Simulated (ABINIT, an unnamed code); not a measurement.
# ZrSe2 (P-3m1): G0W0 with ABINIT, start to end

How does a plane-wave GW calculation on ZrSe2 (P-3m1) run from the first input to the gap?

Program: ABINIT 10.8.3. Level of theory: PBE and many-body steps on it, plane waves. Results are calculated unless marked as measured.

**Experimental background.**

- Gap 1.2 eV: fundamental indirect gap, quoted from earlier experiment; bulk crystal (quoted in “Stress-Tuned Optical Transitions in Layered 1T-MX2 (M= Hf, Zr, Sn; X= S, Se) Crystals”, 2022, arxiv:2210.12074).

### Step 1. The structure

It takes space group P-3m1 (No. 164, trigonal). The conventional cell has a = 3.766 Å, b = 3.766 Å, c = 6.150 Å, α = 90.00°, β = 90.00°, γ = 120.00°. Nearest to Zr lie 6 Se at 2.69 Å. Nearest to Se lie 3 Zr at 2.69 Å. Farther neighbours and most contacts between anions are not listed.

 The runs that relaxed it are not among those shown.

### Step 2. Ground state

This step: ABINIT 10.8.3; DFT, PBE, plane waves, norm-conserving pseudopotentials.

The ground-state density comes first.

File run.abi:

```
acell 3*1.0 Angstrom
rprim 
  3.765999999623 0.000000000087 0.000000000000
  -1.882999999887 3.261451670282 0.000000000000
  0.000000000000 0.000000000000 6.150000000000
ntypat 2
znucl 40 34
natom 3
typat 1 2 2
xred 
  -0.000000000000 -0.000000000000 0.000000000000
  0.666666666667 0.333333333333 0.741954167904
  0.333333333333 0.666666666667 0.258045832096
pp_dirpath "pseudos"
pseudos "Zr.upf, Se.upf"
ecut 39
ngkpt 6 6 4
nshiftk 1
shiftk 0 0 0
kptopt 1
chksymbreak 0
nband 27
occopt 1
tolvrs 1e-10
nstep 60
prtwf 0
optforces 0
optstress 0
indata_prefix "in"
outdata_prefix "out"
tmpdata_prefix "tmp"
```

Launch:

```console
$ OMP_NUM_THREADS=1 mpirun -n 8 abinit run.abi > log
```

Numbers of over 12 decimals in the logs are rounded to 6 here.

Log:

```text
.Version 10.8.3 of ABINIT. v10.8.2 released Aug 2026.

 Symmetries : space group P-3 m 1 (#164); Bravais hP (primitive hexag.)
================================================================================
 Values of the parameters that define the memory need of the present run
     intxc =       0    ionmov =       0      iscf =       7    lmnmax =       6
     lnmax =       6     mgfft =      72  mpssoang =       3    mqgrid =    3268
     natom =       3  nloc_mem =       1    nspden =       1   nspinor =       1
    nsppol =       1      nsym =      12    n1xccc =    2501    ntypat =       2
    occopt =       1   xclevel =       2
-    mband =          27        mffmem =           1         mkmem =           3
       mpw =        5958          nfft =      145800          nkpt =          24
================================================================================
  Rough estimation (10% accuracy) of disk space for files :
================================================================================

--------------------------------------------------------------------------------
------------- Echo of variables that govern the present computation ------------
--------------------------------------------------------------------------------
 -outvars: echo values of preprocessed input variables --------
            acell      1.8897261259E+00  1.8897261259E+00  1.8897261259E+00 Bohr

      chksymbreak           0
             ecut      3.90000000E+01 Hartree
-          fftalg         312

              ixc     -101130
              kpt      0.00000000E+00  0.00000000E+00  0.00000000E+00
                       1.66666667E-01  0.00000000E+00  0.00000000E+00
                       3.33333333E-01  0.00000000E+00  0.00000000E+00
                       5.00000000E-01  0.00000000E+00  0.00000000E+00
                       1.66666667E-01  1.66666667E-01  0.00000000E+00
                       3.33333333E-01  1.66666667E-01  0.00000000E+00
                       3.33333333E-01  3.33333333E-01  0.00000000E+00
                       0.00000000E+00  0.00000000E+00  2.50000000E-01
                       1.66666667E-01  0.00000000E+00  2.50000000E-01
   [... 13 further rows ...]
                       3.33333333E-01  1.66666667E-01  5.00000000E-01
                       3.33333333E-01  3.33333333E-01  5.00000000E-01
         kptrlatt        6    0    0      0    6    0      0    0    4
          kptrlen      4.27002515E+01
P           mkmem           3
            natom           3
            nband          27
            ngfft          45      45      72
             nkpt          24
            nstep          60
             nsym          12
           ntypat           2
              occ      2.000000  2.000000  2.000000  2.000000  2.000000  2.000000
                       2.000000  2.000000  2.000000  2.000000  2.000000  2.000000
                       2.000000  2.000000  2.000000  2.000000  2.000000  2.000000
                       2.000000  2.000000  2.000000  2.000000  0.000000  0.000000
[...]
optforces           0
        optstress           0
            prtwf           0
            rprim      3.7659999996E+00  8.7000000000E-11  0.0000000000E+00
[...]
spgroup         164

           tolvrs      1.00000000E-10

             xred      0.0000000000E+00  0.0000000000E+00  0.0000000000E+00
[...]
znucl       40.00000   34.00000

================================================================================

 chkinp: Checking input parameters for consistency.

================================================================================
== DATASET  1 ==================================================================
-   mpi_nproc: 8, omp_nthreads: 1 (-1 if OMP is not activated)

--- !DatasetInfo
iteration_state: {dtset: 1, }
dimensions: {natom: 3, nkpt: 24, mband: 27, nsppol: 1, nspinor: 1, nspden: 1, mpw: 5958, }
cutoff_energies: {ecut:  39.0, pawecutdg:  -1.0, }
electrons: {nelect:   4.40000000E+01, charge:   0.00000000E+00, occopt:   1.00000000E+00, tsmear:   1.00000000E-02, }

 Real(R)+Recip(G) space primitive vectors, cartesian coordinates (Bohr,Bohr^-1):
 R(1)=  7.1167086  0.0000000  0.0000000  G(1)=  0.1405144  0.0811260  0.0000000
 R(2)= -3.5583543  6.1632504  0.0000000  G(2)=  0.0000000  0.1622520  0.0000000
 R(3)=  0.0000000  0.0000000 11.6218157  G(3)=  0.0000000  0.0000000  0.0860451
 Unit cell volume ucvol=  5.0975674E+02 bohr^3
 Angles (23,13,12)=  9.00000000E+01  9.00000000E+01  1.20000000E+02 degrees

 getcut: wavevector=  0.0000  0.0000  0.0000  ngfft=  45  45  72
         ecut(hartree)=     39.000   => boxcut(ratio)=   2.19926

--- Pseudopotential description ------------------------------------------------
- Zr Generated using ONCVPSP code by D. R. Hamann
- 40.00000  12.00000  171031                  znucl, zion, pspdat
12 -101130 2 -1 1622                          pspcod,pspxc,lmax,lloc,mmax
     nproj     2     2     2
  pspatm : epsatm=   18.79874225
         --- l  ekb(1:nproj) -->
[...]
pspatm: atomic psp has been read  and splines computed

- Se Generated using ONCVPSP code by D. R. Hamann
- 34.00000  16.00000  171031                  znucl, zion, pspdat
12 -101130 2 -1 1214                          pspcod,pspxc,lmax,lloc,mmax
     nproj     2     2     2
  pspatm : epsatm=   29.53331881
         --- l  ekb(1:nproj) -->
[...]
pspatm: atomic psp has been read  and splines computed

   3.42607671E+03                                ecore*ucvol(ha*bohr**3)
--------------------------------------------------------------------------------

_setup2: Arith. and geom. avg. npw (full set) are    5928.035    5928.018

================================================================================

--- !BeginCycle
iteration_state: {dtset: 1, }
solver: {iscf: 7, nstep: 60, nline: 4, wfoptalg: 0, }
tolerances: {tolvrs: 1.00E-10, }

     iter   Etot(hartree)      deltaE(h)  residm     vres2
 ETOT  1  -291.45163769958    -2.915E+02 2.223E+00 8.540E+01
 ETOT  2  -293.23193313459    -1.780E+00 6.225E-02 7.273E+01
 ETOT  3  -293.23913221717    -7.199E-03 7.620E-03 1.199E+01
 ETOT  4  -293.24012678839    -9.946E-04 6.021E-03 5.705E-01
 ETOT  5  -293.24016348632    -3.670E-05 6.863E-03 3.855E-01
 ETOT  6  -293.24018795763    -2.447E-05 3.462E-03 7.563E-03
 ETOT  7  -293.24018851531    -5.577E-07 2.397E-03 2.801E-03
 ETOT  8  -293.24018874881    -2.335E-07 1.473E-03 2.197E-04
 ETOT  9  -293.24018876311    -1.430E-08 4.636E-04 6.294E-06
 ETOT 10  -293.24018876348    -3.739E-10 5.999E-04 5.437E-08
 ETOT 11  -293.24018876349    -5.969E-12 1.532E-04 1.124E-09
 ETOT 12  -293.24018876349     6.821E-13 1.857E-04 7.369E-11

 At SCF step   12       vres2   =  7.37E-11 < tolvrs=  1.00E-10 =>converged.

--- !ResultsGS
iteration_state: {dtset: 1, }
comment   : Summary of ground state results
lattice_vectors:
- [  7.1167086,   0.0000000,   0.0000000, ]
- [ -3.5583543,   6.1632504,   0.0000000, ]
- [  0.0000000,   0.0000000,  11.6218157, ]
lattice_lengths: [   7.11671,    7.11671,   11.62182, ]
lattice_angles: [ 90.000,  90.000, 120.000, ] # degrees, (23, 13, 12)
lattice_volume:   5.0975674E+02
convergence: {deltae:  6.821E-13, res2:  7.369E-11, residm:  1.857E-04, diffor:  0.000E+00, }
etotal    :  -2.93240189E+02
entropy   :   0.00000000E+00
fermie    :   1.97025578E-01
cartesian_stress_tensor: null
pressure_GPa: null
xred      :
- [  0.0000E+00,   0.0000E+00,   0.0000E+00, Zr]
- [  6.6667E-01,   3.3333E-01,   7.4195E-01, Se]
- [  3.3333E-01,   6.6667E-01,   2.5805E-01, Se]
cartesian_forces: null
force_length_stats: {min: null, max: null, mean: null, }

 Integrated electronic density in atomic spheres:
 ------------------------------------------------
 Atom  Sphere_radius  Integrated_density
[...]
3        2.00000         13.27992371
================================================================================

 ----iterations are completed or convergence reached----

 Mean square residual over all n,k,spin=   57.741E-08; max=  18.567E-05
 reduced coordinates (array xred) for    3 atoms
       0.000000000000      0.000000000000      0.000000000000
       0.666666666667      0.333333333333      0.741954167904
       0.333333333333      0.666666666667      0.258045832096
 rms dE/dt=  0.0000E+00; max dE/dt=  0.0000E+00; dE/dt below (all hartree)
    1       0.000000000000      0.000000000000      0.000000000000
    2       0.000000000000      0.000000000000      0.000000000000
    3       0.000000000000      0.000000000000      0.000000000000

 cartesian coordinates (angstrom) at end:
    1      0.000000     0.000000     0.000000
    2      1.883000     1.087151     4.563018
    3     -5.033e-11     2.174301     1.586982
 length scales=  1.889726125908  1.889726125908  1.889726125908 bohr
              =  1.000000000000  1.000000000000  1.000000000000 angstroms
 prteigrs : about to open file out_EIG
 Fermi (or HOMO) energy (hartree) =   0.19703   Average Vxc (hartree)=  -0.37238
 Eigenvalues (hartree) for nkpt=  24  k points:
 kpt#   1, nband= 27, wtk=  0.00694, kpt=  0.0000  0.0000  0.0000 (reduced coord)
  -1.62373   -1.53208   -1.53208   -1.53207   -1.53207   -1.53175   -1.53174   -1.53170
  -1.53170   -1.53170   -1.53170   -0.81708   -0.81279   -0.81279   -0.29275   -0.24557
   0.01848    0.09909    0.09909    0.19560    0.19560    0.19703    0.23442    0.23442
   0.24771    0.34860    0.34896
 prteigrs : prtvol=0 or 1, do not print more k-points.

--- !EnergyTerms
iteration_state     : {dtset: 1, }
comment             : Components of total free energy in Hartree
kinetic             :  1.71074344275812E+02
hartree             :  8.33252713498540E+01
xc                  : -5.84578050620150E+01
Ewald energy        : -1.61913710688917E+02
psp_core            :  6.72100320254484E+00
local_psp           : -2.33206867099453E+02
non_local_psp       : -1.00782424741312E+02
total_energy        : -2.93240188763487E+02
total_energy_eV     : -7.97947203928762E+03
band_energy         : -3.85833811276149E+01

== END DATASET(S) ==============================================================
================================================================================

 -outvars: echo values of variables after computation  --------
           etotal     -2.9324018876E+02
            nband          27
             nkpt          24
          spgroup         164
 [... the other variables as echoed above ...]

 Calculation completed.
```

The job ended after 24 s (8 MPI ranks of Arm Neoverse V2, shared host; peak memory 0.77 GiB; 3.2 min of CPU time).

This step gave:

```
total energy               : -7979.4720 eV
gap                        : 0.1902 eV
k of the valence top       : 0, 0, 0
k of the conduction bottom : 0.5, 0, 0.5
least direct gap           : 1.017 eV
```

The gap is indirect, with the least direct gap 0.83 eV higher.

[end of part 1 of 3]

[Paths, hosts, dates, memory and timing lines, banners, echoed tables and standing remarks are left out of the program output.]

[Logs are printed without paths, hosts, clocks, repeated set-up lines and the standing remarks that a program may print on its own settings, such as how far it seeks lower states.]

[Runs of the session that timed out or met a known fault of the program may be left out.]

[Hosts, paths, dates, database ids (printed as entryN), source tags and the programs' standing remarks are cut or masked in the printed files.]

[G0W0 gaps are taken among the corrected bands and points alone; a level outside them can change the order at an edge.]

[Where the unnamed code stands beside ABINIT at settings called matched, ABINIT's density can come from a denser mesh and the files from another edition; pairs whose starting gaps differed by over 0.03 eV were left out, so agreement reads better than it is.]
